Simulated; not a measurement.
Entries from a set of simulations; values are calculated unless marked as measured.

```
! title: CoH (Fm-3m): the cell at rest
! method: DFT PBEsol, scalar-relativistic, plane waves, norm-conserving pseudopotentials
! program: unnamed code
! settings of one run: cutoff 1306.15 eV, 20×20×20 k-mesh, Gaussian occupations, smearing width 0.15 eV, collinear spin, starting moments 1.23 0 μB
! cost: 3 runs, 47 s in all on 4 threads of Arm Neoverse V2, shared host (the runs of this entry)
! notes: The run is spin-polarised, with a total moment of 1.14 μB a cell (absolute 1.25). The magnetic state is the one that the run reached from its starting moments; a lower one was not ruled out.
! space group after relaxation (within 0.01 Å): Fm-3m
! lattice constant a: 3.650 Å
! lattice constant b: 3.650 Å
! lattice constant c: 3.650 Å
! volume per atom: 6.08 Å³
CELL_PARAMETERS angstrom
0.00000 1.82478 1.82478
1.82478 0.00000 1.82478
1.82478 1.82478 0.00000
ATOMIC_POSITIONS crystal
Co 0.00000 0.00000 0.00000
H 0.50000 0.50000 0.50000
```

[Logs are printed without paths, hosts, clocks, repeated set-up lines and the standing remarks that a program may print on its own settings, such as how far it seeks lower states.]

[Hosts, paths, dates, database ids (printed as entryN), source tags and the programs' standing remarks are cut or masked in the printed files.]
